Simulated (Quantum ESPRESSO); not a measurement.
# Angle-resolved view of monolayer MgCl2, part 3 of 5

How far below the vacuum do the levels of monolayer MgCl2 lie, and where along the normal do they sit?

Quantum ESPRESSO 7.5; DFT, PBEsol, plane waves, ultrasoft GBRV pseudopotentials, scalar-relativistic.

So far: The structure; Relaxing the atoms; Self-consistent run; Planar potential and vacuum level.

## Step 5: Projected DOS and spectra

projwfc.x splits the states by atom and shell, which the spectra need, since each shell has its own cross section.

Input file projwfc.in:

```
&projwfc
  prefix = 'pes'
  outdir = './tmp'
  filpdos = 'pes'
  ngauss = 0
  degauss = 0.00882
  DeltaE = 0.05
  Emin = -34.08
  Emax = 7.92
/
```

The run is started by

```
> OMP_NUM_THREADS=1 mpirun -n 4 projwfc.x -in projwfc.in > projwfc.out
```

The program printed:

```text
[banner, memory and clock lines left out]
Program PROJWFC v.7.5 starts

          URL

     ./tmp/pes.save/

     IMPORTANT: XC functional enforced from input :
     Exchange-correlation= PBESOL
                           (   1   4  10   8   0   0   0)
     Any further DFT definition will be discarded
     Please, verify this is what you really want

     negative rho (up, down):  3.043E-02 0.000E+00

     Gaussian broadening (read from input): ngauss,degauss=   0    0.008820

     Calling projwave ....
     one sub-group per band group will be used

     linear algebra parallelized on   4 procs

  Problem Sizes
  natomwfc =           13
  nx       =            7
  nbnd     =           20
  nkstot   =           15
  npwx     =         1995
  nkb      =           55

     Atomic states used for projection
     (read from pseudopotential files):

     state #   1: atom   1 (Cl ), wfc  1 (l=0 m= 1)
     state #   2: atom   1 (Cl ), wfc  2 (l=1 m= 1)
     state #   3: atom   1 (Cl ), wfc  2 (l=1 m= 2)
     state #   4: atom   1 (Cl ), wfc  2 (l=1 m= 3)
     state #   5: atom   2 (Mg ), wfc  1 (l=0 m= 1)
     state #   6: atom   2 (Mg ), wfc  2 (l=1 m= 1)
     state #   7: atom   2 (Mg ), wfc  2 (l=1 m= 2)
     state #   8: atom   2 (Mg ), wfc  2 (l=1 m= 3)
     state #   9: atom   2 (Mg ), wfc  3 (l=0 m= 1)
     state #  10: atom   3 (Cl ), wfc  1 (l=0 m= 1)
     state #  11: atom   3 (Cl ), wfc  2 (l=1 m= 1)
     state #  12: atom   3 (Cl ), wfc  2 (l=1 m= 2)
     state #  13: atom   3 (Cl ), wfc  2 (l=1 m= 3)

 k =   0.0000000000  0.0000000000  0.0000000000
==== e(   1) =   -78.60684 eV ====
     psi = 0.997*[#   5]+0.001*[#   2]+0.001*[#  11]
    |psi|^2 = 1.000
==== e(   2) =   -45.58773 eV ====
     psi = 0.999*[#   6]
    |psi|^2 = 1.000
==== e(   3) =   -45.56113 eV ====
     psi = 0.499*[#   7]+0.499*[#   8]
    |psi|^2 = 1.000
==== e(   4) =   -45.56113 eV ====
     psi = 0.499*[#   7]+0.499*[#   8]
    |psi|^2 = 1.000
==== e(   5) =   -18.56074 eV ====
     psi = 0.407*[#   1]+0.407*[#  10]+0.181*[#   9]+0.002*[#   2]+0.002*[#  11]

    |psi|^2 = 0.999
==== e(   6) =   -18.17270 eV ====
     psi = 0.498*[#   1]+0.498*[#  10]
    |psi|^2 = 0.997
==== e(   7) =    -7.36218 eV ====
     psi = 0.433*[#   2]+0.433*[#  11]+0.086*[#   9]+0.020*[#   1]+0.020*[#  10]
          +0.002*[#   5]
    |psi|^2 = 0.994
==== e(   8) =    -6.87724 eV ====
     psi = 0.463*[#   3]+0.463*[#  13]+0.027*[#   4]+0.027*[#  12]
    |psi|^2 = 0.981
==== e(   9) =    -6.87724 eV ====
     psi = 0.463*[#   3]+0.463*[#  13]+0.027*[#   4]+0.027*[#  12]
    |psi|^2 = 0.981
==== e(  10) =    -6.21069 eV ====
     psi = 0.495*[#   2]+0.495*[#  11]
    |psi|^2 = 0.990
==== e(  11) =    -5.65480 eV ====
     psi = 0.469*[#   4]+0.469*[#  12]+0.028*[#   3]+0.028*[#  13]
    |psi|^2 = 0.994
==== e(  12) =    -5.65480 eV ====
     psi = 0.469*[#   4]+0.469*[#  12]+0.028*[#   3]+0.028*[#  13]
    |psi|^2 = 0.994
==== e(  13) =    -0.29720 eV ====
     psi = 0.686*[#   9]+0.068*[#   1]+0.068*[#  10]+0.053*[#   2]+0.053*[#  11]

    |psi|^2 = 0.928
==== e(  14) =     0.85033 eV ====
     psi = 0.002*[#   2]+0.002*[#  11]
    |psi|^2 = 0.005
==== e(  15) =     2.23887 eV ====
     psi = 0.010*[#   9]+0.001*[#   1]+0.001*[#  10]+0.001*[#   2]+0.001*[#  11]

    |psi|^2 = 0.015
==== e(  16) =     2.29898 eV ====

    |psi|^2 = 0.000
[...]
psi = 0.021*[#   9]+0.001*[#   2]+0.001*[#  11]+0.001*[#   1]+0.001*[#  10]

[...]
k =   0.0000000000  0.1250000000  0.0000000000
[...]
psi = 0.997*[#   5]
[...]
psi = 0.999*[#   6]
[...]
psi = 0.499*[#   7]+0.499*[#   8]
[...]
psi = 0.499*[#   7]+0.499*[#   8]
[...]
psi = 0.413*[#   1]+0.413*[#  10]+0.169*[#   9]+0.002*[#   2]+0.002*[#  11]

[...]
psi = 0.498*[#   1]+0.498*[#  10]
[...]
psi = 0.310*[#   2]+0.310*[#  11]+0.116*[#   3]+0.116*[#  13]+0.098*[#   9]
          +0.019*[#   1]+0.019*[#  10]+0.002*[#   5]
[...]
psi = 0.305*[#   3]+0.305*[#  13]+0.144*[#   2]+0.144*[#  11]+0.039*[#   4]
          +0.039*[#  12]+0.002*[#   9]+0.001*[#   1]+0.001*[#  10]
[...]
psi = 0.467*[#   3]+0.467*[#  13]+0.023*[#   4]+0.023*[#  12]
[...]
psi = 0.424*[#   2]+0.424*[#  11]+0.044*[#   3]+0.044*[#  13]+0.027*[#   4]
          +0.027*[#  12]
[...]
psi = 0.428*[#   4]+0.428*[#  12]+0.055*[#   2]+0.055*[#  11]+0.013*[#   3]
          +0.013*[#  13]+0.001*[#   9]
[...]
psi = 0.472*[#   4]+0.472*[#  12]+0.024*[#   3]+0.024*[#  13]
[...]
psi = 0.674*[#   9]+0.061*[#   1]+0.061*[#  10]+0.048*[#   2]+0.048*[#  11]
          +0.010*[#   3]+0.010*[#  13]+0.002*[#   4]+0.002*[#  12]
[...]
psi = 0.005*[#   9]+0.002*[#   2]+0.002*[#  11]
[...]
psi = 0.013*[#   9]+0.001*[#   1]+0.001*[#  10]+0.001*[#   2]+0.001*[#  11]

[...]
psi = 0.017*[#   9]+0.001*[#   2]+0.001*[#  11]
[...]
psi = 0.001*[#   3]+0.002*[#   4]+0.002*[#  12]+0.001*[#  13]+0.001*[#   9]

[...]
k =   0.0000000000  0.2500000000  0.0000000000
[...]
psi = 0.997*[#   5]
[...]
psi = 0.999*[#   6]
[...]
psi = 0.499*[#   7]+0.499*[#   8]
[...]
psi = 0.499*[#   7]+0.499*[#   8]
[...]
psi = 0.429*[#   1]+0.429*[#  10]+0.138*[#   9]+0.001*[#   2]+0.001*[#  11]

[...]
psi = 0.498*[#   1]+0.498*[#  10]
[...]
psi = 0.319*[#   3]+0.319*[#  13]+0.111*[#   9]+0.103*[#   2]+0.103*[#  11]
          +0.013*[#   1]+0.013*[#  10]+0.002*[#   4]+0.002*[#   5]+0.002*[#  12]

[...]
psi = 0.317*[#   2]+0.317*[#  11]+0.096*[#   4]+0.096*[#  12]+0.062*[#   3]
          +0.062*[#  13]+0.019*[#   9]+0.006*[#   1]+0.006*[#  10]
[...]
psi = 0.476*[#   3]+0.476*[#  13]+0.014*[#   4]+0.014*[#  12]
[...]
+0.075*[#  13]
[...]
psi = 0.278*[#   4]+0.278*[#  12]+0.220*[#   2]+0.220*[#  11]
[...]
psi = 0.482*[#   4]+0.482*[#  12]+0.015*[#   3]+0.015*[#  13]
[...]
+0.025*[#   3]+0.025*[#  13]+0.004*[#   4]+0.004*[#  12]
[...]
+0.003*[#   3]+0.003*[#  13]
[...]
+0.002*[#  10]+0.002*[#  11]
[...]
k =   0.1250000000  0.3750000000  0.0000000000
[...]
psi = 0.996*[#   5]+0.001*[#   3]+0.001*[#  13]
[...]
psi = 0.999*[#   6]
[...]
psi = 0.496*[#   1]+0.496*[#  10]+0.003*[#   9]
[...]
+0.010*[#   1]+0.010*[#  10]+0.002*[#   5]
[...]
+0.048*[#  13]+0.012*[#   9]+0.004*[#   1]+0.004*[#  10]
[...]
+0.027*[#  12]+0.001*[#   9]
[...]
+0.064*[#  12]+0.002*[#   9]+0.001*[#   1]+0.001*[#  10]
[...]
+0.008*[#  13]
[...]
+0.002*[#  13]
[...]
+0.023*[#   2]+0.023*[#  11]+0.002*[#   4]+0.002*[#  12]+0.001*[#   5]

[...]
+0.001*[#  12]+0.001*[#  13]
[...]
+0.002*[#   4]+0.002*[#  12]+0.002*[#   1]+0.002*[#  10]
[...]
+0.001*[#   1]+0.001*[#  10]
[...]
psi = 0.004*[#   9]+0.002*[#   3]+0.002*[#  13]
[...]
psi = 0.020*[#   9]+0.006*[#   3]+0.006*[#  13]
[...]
k =   0.1250000000 -0.5000000000  0.0000000000
[...]
psi = 0.999*[#   6]
[...]
+0.008*[#   1]+0.008*[#  10]+0.002*[#   5]
[...]
+0.002*[#  10]
[...]
+0.002*[#   1]+0.002*[#  10]
[...]
+0.018*[#   2]+0.018*[#  11]+0.001*[#   5]
[...]
+0.002*[#   1]+0.002*[#  10]
[...]
k =   0.2500000000  0.2500000000  0.0000000000
[...]
psi = 0.999*[#   6]
[...]
+0.013*[#   1]+0.013*[#  10]+0.002*[#   5]
[...]
+0.019*[#  12]
[...]
+0.064*[#  13]+0.009*[#   9]+0.004*[#   1]+0.004*[#  10]
[...]
+0.085*[#  13]
[...]
+0.017*[#  13]
[...]
+0.027*[#   2]+0.027*[#  11]+0.004*[#   4]+0.004*[#  12]+0.001*[#   5]

[...]
+0.001*[#  12]
[...]
k =   0.2500000000  0.3750000000  0.0000000000
[...]
psi = 0.999*[#   6]
[...]
psi = 0.497*[#   1]+0.497*[#  10]+0.002*[#   9]
[...]
+0.008*[#   1]+0.008*[#  10]+0.002*[#   5]
[...]
+0.042*[#  13]+0.004*[#   9]+0.003*[#   1]+0.003*[#  10]
[...]
+0.064*[#  13]+0.002*[#   9]+0.001*[#   1]+0.001*[#  10]
[...]
+0.012*[#  13]
[...]
+0.012*[#   1]+0.012*[#  10]+0.002*[#   4]+0.002*[#  12]+0.001*[#   5]

[...]
+0.002*[#  12]
[...]
+0.005*[#   2]+0.005*[#  11]
[...]
+0.001*[#   1]+0.001*[#  10]
[...]
psi = 0.013*[#   9]+0.002*[#   3]+0.002*[#  13]
[...]
psi = 0.020*[#   9]+0.002*[#   3]+0.002*[#  13]
[...]
k =   0.2500000000 -0.5000000000  0.0000000000
[...]
psi = 0.995*[#   5]+0.002*[#   3]+0.002*[#  13]
[...]
psi = 0.999*[#   6]
[...]
+0.006*[#   1]+0.006*[#  10]+0.002*[#   5]
[...]
+0.002*[#  10]
[...]
+0.002*[#   1]+0.002*[#  10]
[...]
+0.006*[#   1]+0.006*[#  10]
[...]
+0.005*[#   2]+0.005*[#  11]+0.001*[#   5]
[...]
psi = 0.003*[#   3]+0.003*[#  13]+0.002*[#   9]
[...]
k =   0.3750000000  0.3750000000  0.0000000000
[...]
psi = 0.994*[#   5]+0.002*[#   3]+0.002*[#  13]
[...]
psi = 0.998*[#   6]
[...]
+0.004*[#   1]+0.004*[#  10]+0.002*[#   5]
[...]
+0.003*[#  12]+0.001*[#   6]
[...]
+0.006*[#  13]+0.003*[#   9]+0.002*[#   1]+0.002*[#  10]
[...]
+0.034*[#  13]+0.001*[#   1]+0.001*[#  10]
[...]
+0.011*[#  13]+0.001*[#   9]
[...]
+0.002*[#   1]+0.002*[#  10]
[...]
+0.006*[#   2]+0.006*[#  11]+0.002*[#   5]
[...]
psi = 0.045*[#   9]+0.004*[#   3]+0.004*[#  13]
[...]
psi = 0.074*[#   9]+0.006*[#   3]+0.006*[#  13]+0.001*[#   1]+0.001*[#  10]

[...]
k =   0.3750000000 -0.5000000000  0.0000000000
[...]
psi = 0.998*[#   6]
[...]
psi = 0.490*[#   1]+0.490*[#  10]+0.014*[#   9]+0.001*[#   2]+0.001*[#  11]

[...]
psi = 0.381*[#   3]+0.381*[#  13]+0.216*[#   9]+0.005*[#   2]+0.005*[#  11]
          +0.002*[#   1]+0.002*[#   5]+0.002*[#  10]
[...]
psi = 0.476*[#   3]+0.476*[#  13]+0.014*[#   2]+0.014*[#  11]+0.001*[#   6]

[...]
psi = 0.466*[#   2]+0.466*[#  11]+0.023*[#   3]+0.023*[#  13]+0.002*[#   9]
          +0.002*[#   1]+0.002*[#  10]
[...]
psi = 0.039*[#   9]+0.007*[#   2]+0.007*[#  11]+0.002*[#   3]+0.002*[#  13]

[...]
psi = 0.483*[#   9]+0.082*[#   3]+0.082*[#  13]+0.003*[#   2]+0.003*[#  11]
          +0.003*[#   1]+0.003*[#   5]+0.003*[#  10]
[...]
psi = 0.005*[#   4]+0.005*[#  12]
[...]
psi = 0.151*[#   9]+0.015*[#   3]+0.015*[#  13]+0.001*[#   1]+0.001*[#  10]

[...]
k =  -0.5000000000 -0.5000000000  0.0000000000
[...]
psi = 0.993*[#   5]+0.003*[#   3]+0.003*[#  13]+0.001*[#   9]
[...]
psi = 0.998*[#   6]
[...]
psi = 0.499*[#   7]+0.499*[#   8]
[...]
psi = 0.499*[#   7]+0.499*[#   8]
[...]
psi = 0.497*[#   1]+0.497*[#  10]+0.002*[#   2]+0.002*[#  11]
[...]
psi = 0.497*[#   1]+0.497*[#  10]+0.002*[#   2]+0.002*[#  11]
[...]
psi = 0.384*[#   3]+0.384*[#  13]+0.226*[#   9]+0.002*[#   5]
[...]
psi = 0.491*[#   3]+0.491*[#  13]+0.002*[#   6]
[...]
psi = 0.494*[#   4]+0.494*[#  12]
[...]
psi = 0.488*[#   2]+0.488*[#  11]+0.002*[#   1]+0.002*[#  10]
[...]
psi = 0.488*[#   2]+0.488*[#  11]+0.002*[#   1]+0.002*[#  10]
[...]
psi = 0.499*[#   4]+0.499*[#  12]
[...]
==== e(  13) =     1.46925 eV ====
     psi = 0.007*[#   2]+0.007*[#  11]
    |psi|^2 = 0.014
==== e(  14) =     1.46925 eV ====
     psi = 0.007*[#   2]+0.007*[#  11]
    |psi|^2 = 0.014
==== e(  15) =     2.87652 eV ====
     psi = 0.477*[#   9]+0.084*[#   3]+0.084*[#  13]+0.003*[#   5]
    |psi|^2 = 0.648
==== e(  16) =     4.06075 eV ====
     psi = 0.005*[#   4]+0.005*[#  12]
    |psi|^2 = 0.010
==== e(  17) =     5.42013 eV ====

    |psi|^2 = 0.000
==== e(  18) =     6.06060 eV ====
     psi = 0.237*[#   9]+0.024*[#   3]+0.024*[#  13]+0.001*[#   5]
    |psi|^2 = 0.286
==== e(  19) =     6.16365 eV ====

    |psi|^2 = 0.000
==== e(  20) =     6.39279 eV ====

    |psi|^2 = 0.002

Lowdin Charges:

     Atom #   1: total charge =   7.6707, s =  1.9287,
     Atom #   1: total charge =   7.6707, p =  5.7420, pz=  1.9173, px=  1.8457, py=  1.9791,
     Atom #   2: total charge =   8.5083, s =  2.5085,
     Atom #   2: total charge =   8.5083, p =  5.9998, pz=  1.9999, px=  1.9999, py=  1.9999,
     Atom #   3: total charge =   7.6707, s =  1.9287,
     Atom #   3: total charge =   7.6707, p =  5.7420, pz=  1.9173, px=  1.9791, py=  1.8457,
     Spilling Parameter:   0.0063
```

It took 1.8 s on 4 MPI ranks of Intel Xeon Platinum 8259CL at 2.50GHz (Skylake/Cascade Lake), shared host; 6.2 s of CPU time.

Numbers from this step:

```
zero of energy                                 : valence-band maximum
gap from the DOS mesh                          : 5.282 eV
share of occupied states in no projected shell : 0.0088 of the occupied states in the window
```

The DOS has structure finer than the step of the table below, so its rows give means over 1 eV, whole bins alone (the curve runs from -14.8 to 9.82 eV). Peaks (eV: height): total -12.6: 11.7, -1.4: 7.86, -0.8: 8.51, -0.1: 6.63; Cl 3p -2.7: 2.9, -1.4: 7.67, -0.8: 8.38, -0.1: 6.6; Cl 3s -12.6: 11.4; Mg 3s -2.7: 0.640, 6.5: 0.713, 7.0: 0.966, 8.4: 0.748; Mg 3p* 8.0: 4.54, 8.4: 5.07, 9.1: 4.26, 9.7: 5.88.

* holds the states left over by the projection beside any projected weight of its own. DOS against E, zero at the valence-band maximum; means over each step; values in states/eV/cell:

```
E (eV)   total    Cl 3p    Cl 3s    Mg 3s   Mg 3p*
   -14       0        0        0        0        0
   -13    3.49  0.00934     3.29    0.180  0.00126
   -12   0.514  0.00108    0.508  0.00366   2.4e-4
   -11       0        0        0        0        0
   -10       0        0        0        0        0
    -9       0        0        0        0        0
    -8       0        0        0        0        0
    -7       0        0        0        0        0
    -6       0        0        0        0        0
    -5       0        0        0        0        0
    -4       0        0        0        0        0
    -3    1.08    0.863   0.0149    0.193  0.00971
    -2    2.62     2.41   0.0327    0.128   0.0481
    -1    5.25     5.15   0.0109   0.0103   0.0760
     0    3.05     3.04  0.00101   7.6e-4   0.0130
     1       0        0        0        0        0
     2       0        0        0        0        0
     3       0        0        0        0        0
     4       0        0        0        0        0
     5  0.0624  0.00707  0.00807   0.0424  0.00488
     6   0.514   0.0635   0.0481    0.313   0.0895
     7    1.96    0.136   0.0512    0.544     1.23
     8    3.27    0.107   0.0143    0.282     2.87
     9    3.40   0.0659  0.00836    0.140     3.18
```

Sums over each group's atoms; a table of it gives point samples, which can step over narrow peaks. The DOS of the group by E, zero at the valence-band maximum; values in states/eV:

```
E (eV)  layer 1: Cl 3p  layer 3: Cl 3p  layer 1: Cl 3s  layer 3: Cl 3s  layer 2: Mg 3s
    -4               0               0               0               0               0
    -2           0.568           0.568          0.0170          0.0170           0.117
     0            1.83            1.83          4.1e-4          4.1e-4          4.8e-4
     2               0               0               0               0               0
     4               0               0               0               0               0
     6          0.0264          0.0264          0.0206          0.0206           0.263
     8          0.0272          0.0272         0.00431         0.00431           0.127
```

This run's widths, added to any smearing of the DOS itself: Gaussian 0.45 eV, Lorentzian 0.2 eV plus 0.03 an eV of depth. The intensity by binding energy, zero at the valence-band maximum; values in % of the maximum within 13 eV:

```
binding energy (eV)  21.2 eV  100 eV  1486.7 eV  5950 eV  9251.7 eV
               -1.0     2.96    3.00       1.56    0.512      0.366
               -0.5     9.91    9.94       5.06     1.55       1.06
                0.0     64.6    64.5       32.5     9.62       6.44
                0.5     97.6    97.5       49.2     14.6       9.78
                1.0     87.9    88.1       44.6     13.4       9.05
                1.5     92.9    93.4       47.7     14.7       10.1
                2.0     42.1    43.0       22.8     7.70       5.59
                2.5     31.5    32.8       18.1     6.65       5.03
                3.0     15.0    15.6       8.63     3.19       2.41
                3.5     3.24    3.41       1.92    0.755      0.591
                4.0     1.54    1.66      0.990    0.436      0.358
                4.5    0.977    1.09      0.698    0.349      0.300
                5.0    0.689   0.810      0.566    0.320      0.285
                5.5    0.517   0.650      0.503    0.318      0.292
                6.0    0.405   0.555      0.478    0.334      0.313
                6.5    0.326   0.499      0.481    0.365      0.348
                7.0    0.269   0.472      0.508    0.412      0.399
                7.5    0.226   0.469      0.560    0.479      0.468
                8.0    0.192   0.489      0.642    0.574      0.564
                8.5    0.166   0.538      0.767    0.708      0.699
                9.0    0.145   0.625      0.955    0.903      0.896
                9.5    0.127   0.772       1.25     1.20       1.20
               10.0    0.113    1.02       1.73     1.69       1.69
               10.5    0.101    1.49       2.60     2.57       2.56
               11.0   0.0908    2.47       4.42     4.38       4.38
               11.5        -    5.09       9.25     9.23       9.23
               12.0        -    16.0       29.3     29.3       29.3
               12.5        -    49.5       91.0     91.0       91.0
               13.0        -    36.8       67.4     67.4       67.4
               13.5        -    10.4       19.0     19.0       19.0
               14.0        -    3.85       7.01     6.98       6.98
               14.5        -    2.01       3.62     3.60       3.60
```

Maxima picked by a test of local sharpness, so broad peaks and shoulders can be missing; peaks within 0.45 eV of a curve's cut are left out. Valence peaks, by row:

```
photon energy (eV)  binding energy (eV)  height (% of the maximum within 13 eV)  main shell  its share (%)
              21.2                2.501                                   31.63       Cl 3p          99.22
              21.2                1.401                                    95.3       Cl 3p          99.93
              21.2               0.6512                                     100       Cl 3p          99.98
               100                12.65                                   54.45       Cl 3s          98.64
               100                2.501                                   32.96       Cl 3p          94.95
               100                1.401                                   95.72       Cl 3p          99.21
               100               0.6512                                     100       Cl 3p          99.69
              1487                12.65                                     100       Cl 3s          99.25
              1487                2.501                                   18.13       Cl 3p          86.79
              1487                1.401                                   48.74       Cl 3p          97.99
              1487               0.6512                                   50.51       Cl 3p          99.25
              5950                12.65                                     100       Cl 3s          99.49
              5950                1.451                                   14.92       Cl 3p          93.43
              5950               0.7012                                   15.04       Cl 3p          97.49
              9252                12.65                                     100       Cl 3s          99.54
              9252                1.451                                   10.22       Cl 3p          90.56
              9252               0.7012                                   10.11       Cl 3p          96.31
```

(Continued in part 4 of 5.)

[Logs are printed without paths, hosts, clocks, repeated set-up lines and the standing remarks that a program may print on its own settings, such as how far it seeks lower states.]

[Hosts, paths, dates, database ids (printed as entryN), source tags and the programs' standing remarks are cut or masked in the printed files.]

[Maps of the electrostatic potential energy from the unnamed code leave out the sawtooth potential of an applied field or a dipole correction, so their vacuum need not be flat; work functions include it.]
